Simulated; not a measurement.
# SnF4 (I4/mmm): the host for defect calculations, part 2 of 3

Before any defect goes in: SnF4 (I4/mmm) at rest, and how it screens a charge.

Plane-wave PAW DFT, LDA; relaxation of the host's cell and atoms (the session's first sound run).

So far, mean electronic dielectric tensor: step 3 (dielectric tensors of the host) 2.56.

**4. Defect free supercell relaxed in its symmetry**

This cell, the one that will hold the defects, is built from the relaxed host. Its coarser k-points can move the atoms a little, so it is relaxed from the symmetric sites, as the reference for the test of stability.

This step: plane-wave PAW DFT, LDA; relaxation of the defect-free supercell in its symmetry.

System of this step: SnF4 (I4/mmm). It takes space group I4/mmm (No. 139, tetragonal). Conventional cell: a = 4.041 Å, b = 4.041 Å, c = 7.571 Å, α = 90.00°, β = 90.00°, γ = 90.00°. Nearest to Sn lie 6 F at 1.88 to 2.02 Å. Nearest to F lie 1 Sn at 1.88 Å. F has 2 Sn at 2.02 Å nearest. Farther neighbours and most contacts between anions are not listed.

Input file pristine.symmetric/input.yaml:

```yaml
crystal:
  lattice:
    - [-4.0413316622, 4.0413316622, 7.5705417103]
    - [4.0413316622, -4.0413316622, 7.5705417103]
    - [4.0413316622, 4.0413316622, -7.5705417103]
  atoms:
    - { symbol: Sn, position: [0.0, 0.0, 0.0] }
    - { symbol: F, position: [0.375680177, 0.375680177, 0.0] }
    - { symbol: F, position: [0.25, 0.0, 0.25] }
    - { symbol: F, position: [0.0, 0.25, 0.25] }
    - { symbol: F, position: [0.124319823, 0.124319823, 0.0] }
    - { symbol: Sn, position: [0.0, 0.0, 0.5] }
    - { symbol: F, position: [0.375680177, 0.375680177, 0.5] }
    - { symbol: F, position: [0.25, 0.0, 0.75] }
    - { symbol: F, position: [0.0, 0.25, 0.75] }
    - { symbol: F, position: [0.124319823, 0.124319823, 0.5] }
    - { symbol: Sn, position: [0.0, 0.5, 0.0] }
    - { symbol: F, position: [0.375680177, 0.875680177, 0.0] }
    - { symbol: F, position: [0.25, 0.5, 0.25] }
    - { symbol: F, position: [0.0, 0.75, 0.25] }
    - { symbol: F, position: [0.124319823, 0.624319823, 0.0] }
    - { symbol: Sn, position: [0.0, 0.5, 0.5] }
    - { symbol: F, position: [0.375680177, 0.875680177, 0.5] }
    - { symbol: F, position: [0.25, 0.5, 0.75] }
    - { symbol: F, position: [0.0, 0.75, 0.75] }
    - { symbol: F, position: [0.124319823, 0.624319823, 0.5] }
    - { symbol: Sn, position: [0.5, 0.0, 0.0] }
    - { symbol: F, position: [0.875680177, 0.375680177, 0.0] }
    - { symbol: F, position: [0.75, 0.0, 0.25] }
    - { symbol: F, position: [0.5, 0.25, 0.25] }
    - { symbol: F, position: [0.624319823, 0.124319823, 0.0] }
    - { symbol: Sn, position: [0.5, 0.0, 0.5] }
    - { symbol: F, position: [0.875680177, 0.375680177, 0.5] }
    - { symbol: F, position: [0.75, 0.0, 0.75] }
    - { symbol: F, position: [0.5, 0.25, 0.75] }
    - { symbol: F, position: [0.624319823, 0.124319823, 0.5] }
    - { symbol: Sn, position: [0.5, 0.5, 0.0] }
    - { symbol: F, position: [0.875680177, 0.875680177, 0.0] }
    - { symbol: F, position: [0.75, 0.5, 0.25] }
    - { symbol: F, position: [0.5, 0.75, 0.25] }
    - { symbol: F, position: [0.624319823, 0.624319823, 0.0] }
    - { symbol: Sn, position: [0.5, 0.5, 0.5] }
    - { symbol: F, position: [0.875680177, 0.875680177, 0.5] }
    - { symbol: F, position: [0.75, 0.5, 0.75] }
    - { symbol: F, position: [0.5, 0.75, 0.75] }
    - { symbol: F, position: [0.624319823, 0.624319823, 0.5] }
basis:
  ecutwfc: 420
  xc_grid: 2
hamiltonian:
  xc: lda
kpoints:
  mp_grid: { grid: [1, 1, 1] }
scf:
  occupations: { method: fermi_dirac, width: 0.01 }
  max_iter: 100
  lower_state_search: "off"
output:
  forces: true
relax:
  f_tol: 0.015
  max_steps: 60
  escape_saddle: false
checkpoint:
  write: "../pristine.symmetric.run"
  compress: false
  write_wavefunctions: false
  write_every: 100000
```

Run with:

```sh
$ dft run input.yaml --threads 4 --pin off --max-ram 9420MiB --backend cpu --events-out ev --progress --plain --runs-dir out
```

Numbers of over 12 decimals in the logs are rounded to 6 here.

The log of the run:

```text
[...]
Crystal: 40 atoms, lattice volume = 494.579 Å³
Basis set: ecut = 420 eV, 9669 PW (Γ), exchange–correlation on 128×128×128 points (8 copies of the dense FFT grid, shifted against one another)
Bands: 208, of which v1, the nominal top of the filled ones, is band 168 counted from 1 (167 counted from 0)
Symmetry: 128 space group operations
[...]
k-points: 1
[...]
SCF iter   1: F=—  HF=-72441.685117 eV  |F-HF|=—  |Δ(HF+E_count)|=         —  Δρ=2.13e-2  dr2=1.53e0  ethr=1.77e-3  ⟨swp⟩=5.0  Hψ=802  notcnv=0  defer=15
[...]
SCF iter   7: F=-72441.205274 eV  HF=-72441.205274 eV  |F-HF|=7.93e-8  |Δ(HF+E_count)|=   5.84e-7  Δρ=7.72e-6  dr2=4.90e-7  ethr=1.67e-9  ⟨swp⟩=4.0  Hψ=628  notcnv=0
SCF 1 converged in 7 iterations: F = -72441.205274 eV  dr2 = 4.90e-7
[...]
relax step   1: F+E_penalty+E_count = -72441.20527412 eV  Δ(F+E_penalty+E_count) = +0.000e0 eV  max|allowed force component| = 1.513e-2 eV/Å  Δτ_max = 0.0000 Å  (7 SCF iters, dr2 threshold 5.63e-6 eV, accepted)
[...]
SCF iter   4: F=-72441.205343 eV  HF=-72441.205343 eV  |F-HF|=2.14e-8  |Δ(HF+E_count)|=   1.08e-7  Δρ=3.08e-6  dr2=4.94e-8  ethr=2.98e-11  ⟨swp⟩=3.0  Hψ=727  notcnv=0
SCF 2 converged in 4 iterations: F = -72441.205343 eV  dr2 = 4.94e-8
relax step   2: F+E_penalty+E_count = -72441.20534311 eV  Δ(F+E_penalty+E_count) = -6.898e-5 eV  max|allowed force component| = 3.879e-3 eV/Å  Δτ_max = 0.0005 Å  (4 SCF iters, accepted)
SCF converged after 4 iterations
Free energy (F): -72441.205343 eV
[...]
Internal energy: -72441.205343 eV  (E = F + TS)
E sigma→0 (E₀):  -72441.205343 eV
Fermi energy:    4.559986 eV
[...]
--- Forces (eV/Å), atoms counted from 1 ---
  atom   1  Sn    -0.00000000     0.00000000     0.00000000
  atom   2  F     -0.00000000     0.00000000    -0.00387869
  atom   3  F     -0.00000000    -0.00000000    -0.00000000
  atom   4  F     -0.00000000     0.00000000     0.00000000
  atom   5  F      0.00000000     0.00000000     0.00387869
  atom   6  Sn    -0.00000000     0.00000000     0.00000000
  atom   7  F      0.00000000    -0.00000000    -0.00387869
  atom   8  F     -0.00000000    -0.00000000    -0.00000000
  atom   9  F     -0.00000000     0.00000000     0.00000000
  atom  10  F      0.00000000     0.00000000     0.00387869
  atom  11  Sn    -0.00000000     0.00000000     0.00000000
  atom  12  F     -0.00000000     0.00000000    -0.00387869
  atom  13  F     -0.00000000    -0.00000000    -0.00000000
  atom  14  F     -0.00000000     0.00000000     0.00000000
  atom  15  F      0.00000000     0.00000000     0.00387869
  atom  16  Sn    -0.00000000     0.00000000    -0.00000000
  atom  17  F     -0.00000000     0.00000000    -0.00387869
  atom  18  F     -0.00000000    -0.00000000     0.00000000
  atom  19  F     -0.00000000     0.00000000     0.00000000
  atom  20  F      0.00000000     0.00000000     0.00387869
  atom  21  Sn    -0.00000000     0.00000000     0.00000000
  atom  22  F      0.00000000     0.00000000    -0.00387869
  atom  23  F     -0.00000000    -0.00000000    -0.00000000
  atom  24  F     -0.00000000     0.00000000     0.00000000
  atom  25  F      0.00000000     0.00000000     0.00387869
  atom  26  Sn    -0.00000000     0.00000000     0.00000000
  atom  27  F     -0.00000000     0.00000000    -0.00387869
  atom  28  F     -0.00000000    -0.00000000    -0.00000000
  atom  29  F     -0.00000000     0.00000000    -0.00000000
  atom  30  F      0.00000000    -0.00000000     0.00387869
  atom  31  Sn    -0.00000000     0.00000000    -0.00000000
  atom  32  F      0.00000000     0.00000000    -0.00387869
  atom  33  F     -0.00000000    -0.00000000    -0.00000000
  atom  34  F     -0.00000000     0.00000000     0.00000000
  atom  35  F     -0.00000000     0.00000000     0.00387869
  atom  36  Sn    -0.00000000     0.00000000     0.00000000
  atom  37  F     -0.00000000     0.00000000    -0.00387869
  atom  38  F     -0.00000000     0.00000000    -0.00000000
  atom  39  F     -0.00000000     0.00000000     0.00000000
  atom  40  F      0.00000000    -0.00000000     0.00387869
  max |Σ_I F_I| component: 1.73e-17 eV/Å
--- Relaxed structure (2 steps of the walk, 2 accepted, 0 SCFs on fresh bases) ---
  F+E_penalty+E_count = -72441.20534311 eV   max|allowed force component| = 3.879e-3 eV/Å
  atoms:
    - { symbol: Sn, position: [0, 0, 0] }
    - { symbol: F, position: [0.375650, 0.375650, 0] }
    - { symbol: F, position: [0.25, 0, 0.25] }
    - { symbol: F, position: [0, 0.25, 0.25] }
    - { symbol: F, position: [0.124350, 0.124350, 0] }
    - { symbol: Sn, position: [-5.551115123125783e-17, -5.551115123125783e-17, 0.5] }
    - { symbol: F, position: [0.375650, 0.375650, 0.5] }
    - { symbol: F, position: [0.250000, -1.1102230246251565e-16, 0.75] }
    - { symbol: F, position: [-1.1102230246251565e-16, 0.250000, 0.75] }
    - { symbol: F, position: [0.124350, 0.124350, 0.5] }
    - { symbol: Sn, position: [5.551115123125783e-17, 0.5, 0.0] }
    - { symbol: F, position: [0.375650, 0.875650, 0.0] }
    - { symbol: F, position: [0.250000, 0.5, 0.25] }
    - { symbol: F, position: [1.1102230246251565e-16, 0.75, 0.250000] }
    - { symbol: F, position: [0.124350, 0.624350, 0.0] }
    - { symbol: Sn, position: [0, 0.5, 0.5] }
    - { symbol: F, position: [0.375650, 0.875650, 0.500000] }
    - { symbol: F, position: [0.250000, 0.5, 0.75] }
    - { symbol: F, position: [0, 0.750000, 0.750000] }
    - { symbol: F, position: [0.124350, 0.624350, 0.5] }
    - { symbol: Sn, position: [0.5, 5.551115123125783e-17, 0.0] }
    - { symbol: F, position: [0.875650, 0.375650, 0.0] }
    - { symbol: F, position: [0.75, 1.1102230246251565e-16, 0.250000] }
    - { symbol: F, position: [0.5, 0.250000, 0.25] }
    - { symbol: F, position: [0.624350, 0.124350, 0.0] }
    - { symbol: Sn, position: [0.5, 0, 0.5] }
    - { symbol: F, position: [0.875650, 0.375650, 0.500000] }
    - { symbol: F, position: [0.750000, 0, 0.750000] }
    - { symbol: F, position: [0.5, 0.250000, 0.75] }
    - { symbol: F, position: [0.624350, 0.124350, 0.5] }
    - { symbol: Sn, position: [0.500000, 0.500000, 0] }
    - { symbol: F, position: [0.875650, 0.875650, 0] }
    - { symbol: F, position: [0.75, 0.500000, 0.250000] }
    - { symbol: F, position: [0.500000, 0.75, 0.250000] }
    - { symbol: F, position: [0.624350, 0.624350, 0] }
    - { symbol: Sn, position: [0.5, 0.5, 0.5] }
    - { symbol: F, position: [0.875650, 0.875650, 0.5] }
    - { symbol: F, position: [0.75, 0.5, 0.750000] }
    - { symbol: F, position: [0.5, 0.75, 0.750000] }
    - { symbol: F, position: [0.624350, 0.624350, 0.5] }
```

The job ended after 3.4 s (4 threads of Arm Neoverse V1, shared host; peak memory 0.61 GiB).

Hardly anything moved in the relaxation; the energy changed by under 0.2 meV an atom.

**5. Defect free supercell relaxed from displaced atoms**

This step: plane-wave PAW DFT, LDA; relaxation of the defect-free supercell from random displacements, a test of the host's stability.

pristine.rattled/input.yaml, as its differences from pristine.symmetric/input.yaml of step 4:

```diff
@@ -61,6 +61,6 @@
   f_tol: 0.015
-  max_steps: 60
-  escape_saddle: false
+  max_steps: 120
+  random_displacement: { amplitude: 0.06, seed: 61 }
 checkpoint:
-  write: "../pristine.symmetric.run"
+  write: "../pristine.rattled.run"
   compress: false
```

The log of the run:

```text
[...]
Crystal: 40 atoms, lattice volume = 494.579 Å³
Basis set: ecut = 420 eV, 9669 PW (Γ), exchange–correlation on 128×128×128 points (8 copies of the dense FFT grid, shifted against one another)
Bands: 208, of which v1, the nominal top of the filled ones, is band 168 counted from 1 (167 counted from 0)
Symmetry: 1 space group operations
k-points: 1
[...]
SCF iter   1: F=—  HF=-72440.816072 eV  |F-HF|=—  |Δ(HF+E_count)|=         —  Δρ=2.13e-2  dr2=1.53e0  ethr=1.77e-3  ⟨swp⟩=5.0  Hψ=821  notcnv=0  defer=27
[...]
SCF iter   7: F=-72440.336141 eV  HF=-72440.336144 eV  |F-HF|=3.26e-6  |Δ(HF+E_count)|=   1.09e-6  Δρ=3.55e-5  dr2=4.05e-6  ethr=1.67e-9  ⟨swp⟩=4.0  Hψ=644  notcnv=0
SCF 1 converged in 7 iterations: F = -72440.336141 eV  dr2 = 4.05e-6
[...]
relax step   1: F+E_penalty+E_count = -72440.33614121 eV  Δ(F+E_penalty+E_count) = +0.000e0 eV  max|allowed force component| = 2.689e0 eV/Å  Δτ_max = 0.0000 Å  (7 SCF iters, dr2 threshold 5.63e-6 eV, accepted)
[...]
relax step   2: F+E_penalty+E_count = -72441.06223342 eV  Δ(F+E_penalty+E_count) = -7.261e-1 eV  max|allowed force component| = 7.920e-1 eV/Å  Δτ_max = 0.0945 Å  (6 SCF iters, dr2 threshold 1.00e-4 eV, accepted)
relax step   3: F+E_penalty+E_count = -72441.20512886 eV  Δ(F+E_penalty+E_count) = -1.429e-1 eV  max|allowed force component| = 1.952e-2 eV/Å  Δτ_max = 0.0552 Å  (6 SCF iters, dr2 threshold 3.92e-5 eV, accepted)
relax step   4: F+E_penalty+E_count = -72441.20513261 eV  Δ(F+E_penalty+E_count) = -3.753e-6 eV  max|allowed force component| = 1.967e-2 eV/Å  Δτ_max = 0.0000 Å  (4 SCF iters, accepted)
SCF iter   1: F=—  HF=-72441.205303 eV  |F-HF|=—  |Δ(HF+E_count)|=         —  Δρ=1.00e-3  dr2=2.01e-3  ethr=6.67e-6  ⟨swp⟩=5.0  Hψ=435  notcnv=0  defer=34
[...]
SCF iter   6: F=-72441.205345 eV  HF=-72441.205345 eV  |F-HF|=3.52e-8  |Δ(HF+E_count)|=   1.14e-7  Δρ=3.62e-6  dr2=5.01e-8  ethr=2.98e-11  ⟨swp⟩=4.0  Hψ=707  notcnv=0
SCF 5 converged in 6 iterations: F = -72441.205345 eV  dr2 = 5.01e-8
relax step   5: F+E_penalty+E_count = -72441.20534539 eV  Δ(F+E_penalty+E_count) = -2.128e-4 eV  max|allowed force component| = 4.741e-4 eV/Å  Δτ_max = 0.0050 Å  (6 SCF iters, accepted)
SCF converged after 6 iterations
Free energy (F): -72441.205345 eV
[...]
Internal energy: -72441.205345 eV  (E = F + TS)
E sigma→0 (E₀):  -72441.205345 eV
Fermi energy:    4.559736 eV
[...]
--- Forces (eV/Å), atoms counted from 1 ---
  atom   1  Sn     0.00014363    -0.00036135     0.00007016
  atom   2  F      0.00015747     0.00015353    -0.00013497
  atom   3  F      0.00000932    -0.00033257    -0.00013428
  atom   4  F      0.00026643    -0.00013250     0.00001347
  atom   5  F      0.00022796     0.00002886    -0.00025448
  atom   6  Sn    -0.00046105     0.00014030     0.00000967
  atom   7  F      0.00012926     0.00000916    -0.00004540
  atom   8  F      0.00002560     0.00022728     0.00008881
  atom   9  F     -0.00047679    -0.00016050     0.00006594
  atom  10  F     -0.00021749     0.00026418     0.00009260
  atom  11  Sn    -0.00043025     0.00019634    -0.00003668
  atom  12  F     -0.00010063     0.00004863     0.00003726
  atom  13  F     -0.00025481    -0.00007917     0.00006045
  atom  14  F     -0.00020497     0.00017879    -0.00011886
  atom  15  F     -0.00029685    -0.00004084     0.00007910
  atom  16  Sn     0.00015219     0.00004419     0.00018371
  atom  17  F      0.00008102     0.00005779    -0.00008754
  atom  18  F     -0.00012404     0.00013206    -0.00014241
  atom  19  F      0.00027331     0.00027330    -0.00006830
  atom  20  F      0.00009990    -0.00013946    -0.00005078
  atom  21  Sn     0.00003511     0.00022084    -0.00002911
  atom  22  F     -0.00038800    -0.00000453     0.00013838
  atom  23  F     -0.00009861    -0.00001607     0.00003907
  atom  24  F      0.00017245     0.00025635    -0.00012862
  atom  25  F      0.00001265    -0.00004809     0.00000859
  atom  26  Sn     0.00024403    -0.00017752     0.00005871
  atom  27  F      0.00015204    -0.00001394     0.00010667
  atom  28  F     -0.00031364    -0.00033154     0.00005733
  atom  29  F      0.00030912     0.00001999    -0.00012871
  atom  30  F      0.00004184    -0.00023289    -0.00012383
  atom  31  Sn     0.00025003    -0.00003070     0.00006535
  atom  32  F      0.00013863    -0.00022280    -0.00006604
  atom  33  F     -0.00010372    -0.00009178     0.00028424
  atom  34  F      0.00027695    -0.00022155     0.00011481
  atom  35  F      0.00016633     0.00009896    -0.00003153
  atom  36  Sn    -0.00006016     0.00012184    -0.00002993
  atom  37  F     -0.00001412     0.00011434     0.00005496
  atom  38  F      0.00010008     0.00012453    -0.00004555
  atom  39  F      0.00009973    -0.00019649     0.00015317
  atom  40  F     -0.00012706     0.00018452    -0.00012823
  max |Σ_I F_I| component: 1.07e-4 eV/Å
--- Relaxed structure (5 steps of the walk, 5 accepted, 0 SCFs on fresh bases) ---
  F+E_penalty+E_count = -72441.20534539 eV   max|allowed force component| = 4.741e-4 eV/Å
  atoms:
    - { symbol: Sn, position: [-0.000297, -0.000803, -0.000884] }
    - { symbol: F, position: [0.375259, 0.374845, -0.000952] }
    - { symbol: F, position: [0.249705, -0.000764, 0.249140] }
    - { symbol: F, position: [-0.000331, 0.249200, 0.249090] }
    - { symbol: F, position: [0.124020, 0.123574, -0.000911] }
    - { symbol: Sn, position: [-0.000406, -0.000659, 0.499164] }
    - { symbol: F, position: [0.375272, 0.374868, 0.499080] }
    - { symbol: F, position: [0.249598, -0.000770, 0.749057] }
    - { symbol: F, position: [-0.000350, 0.249325, 0.749220] }
    - { symbol: F, position: [0.123958, 0.123679, 0.499146] }
    - { symbol: Sn, position: [-0.000392, 0.499344, -0.000823] }
    - { symbol: F, position: [0.375253, 0.874910, -0.000888] }
    - { symbol: F, position: [0.249609, 0.499293, 0.249133] }
    - { symbol: F, position: [-0.000390, 0.749341, 0.249160] }
    - { symbol: F, position: [0.123990, 0.623661, -0.000843] }
    - { symbol: Sn, position: [-0.000357, 0.499189, 0.499064] }
    - { symbol: F, position: [0.375299, 0.874868, 0.499104] }
    - { symbol: F, position: [0.249652, 0.499270, 0.749131] }
    - { symbol: F, position: [-0.000388, 0.749199, 0.749035] }
    - { symbol: F, position: [0.123998, 0.623575, 0.499084] }
    - { symbol: Sn, position: [0.499595, -0.000736, -0.000913] }
    - { symbol: F, position: [0.875261, 0.374973, -0.000819] }
    - { symbol: F, position: [0.749597, -0.000723, 0.249107] }
    - { symbol: F, position: [0.499606, 0.249277, 0.249080] }
    - { symbol: F, position: [0.623981, 0.123595, -0.000916] }
    - { symbol: Sn, position: [0.499703, -0.000808, 0.499110] }
    - { symbol: F, position: [0.875280, 0.374853, 0.499087] }
    - { symbol: F, position: [0.749690, -0.000724, 0.749195] }
    - { symbol: F, position: [0.499636, 0.249200, 0.749048] }
    - { symbol: F, position: [0.624058, 0.123577, 0.499130] }
    - { symbol: Sn, position: [0.499647, 0.499187, -0.000942] }
    - { symbol: F, position: [0.875334, 0.874856, -0.000874] }
    - { symbol: F, position: [0.749629, 0.499212, 0.249100] }
    - { symbol: F, position: [0.499670, 0.749192, 0.249092] }
    - { symbol: F, position: [0.623997, 0.623573, -0.000925] }
    - { symbol: Sn, position: [0.499610, 0.499269, 0.499099] }
    - { symbol: F, position: [0.875249, 0.874923, 0.499122] }
    - { symbol: F, position: [0.749616, 0.499237, 0.749067] }
    - { symbol: F, position: [0.499649, 0.749252, 0.749149] }
    - { symbol: F, position: [0.623971, 0.623636, 0.499107] }
```

The job ended after 9.8 s (4 threads; peak memory 0.61 GiB; 36 s of CPU time).

The steps of the relaxation:

| step | energy less that of the first step (eV) | largest force component (eV/Å) |
| --- | --- | --- |
| 1 | 0.0000 | 2.6893 |
| 2 | -0.7261 | 0.7920 |
| 3 | -0.8690 | 0.0195 |
| 4 | -0.8690 | 0.0197 |
| 5 | -0.8692 | 0.0005 |

The relaxation ends 22 meV an atom lower than the displaced start, with a largest force component of 4.7e-4 eV/Å.

(Part 2 of 3 ends here.)

[Logs are printed without paths, hosts, clocks, repeated set-up lines and the standing remarks that a program may print on its own settings, such as how far it seeks lower states.]

[Hosts, paths, dates, database ids (printed as entryN), source tags and the programs' standing remarks are cut or masked in the printed files.]

[Runs of the host that timed out are not shown.]

[For some hosts the program warned that the k-mesh of the response run may be too coarse for force constants and the static dielectric constant; such warnings are not always shown.]
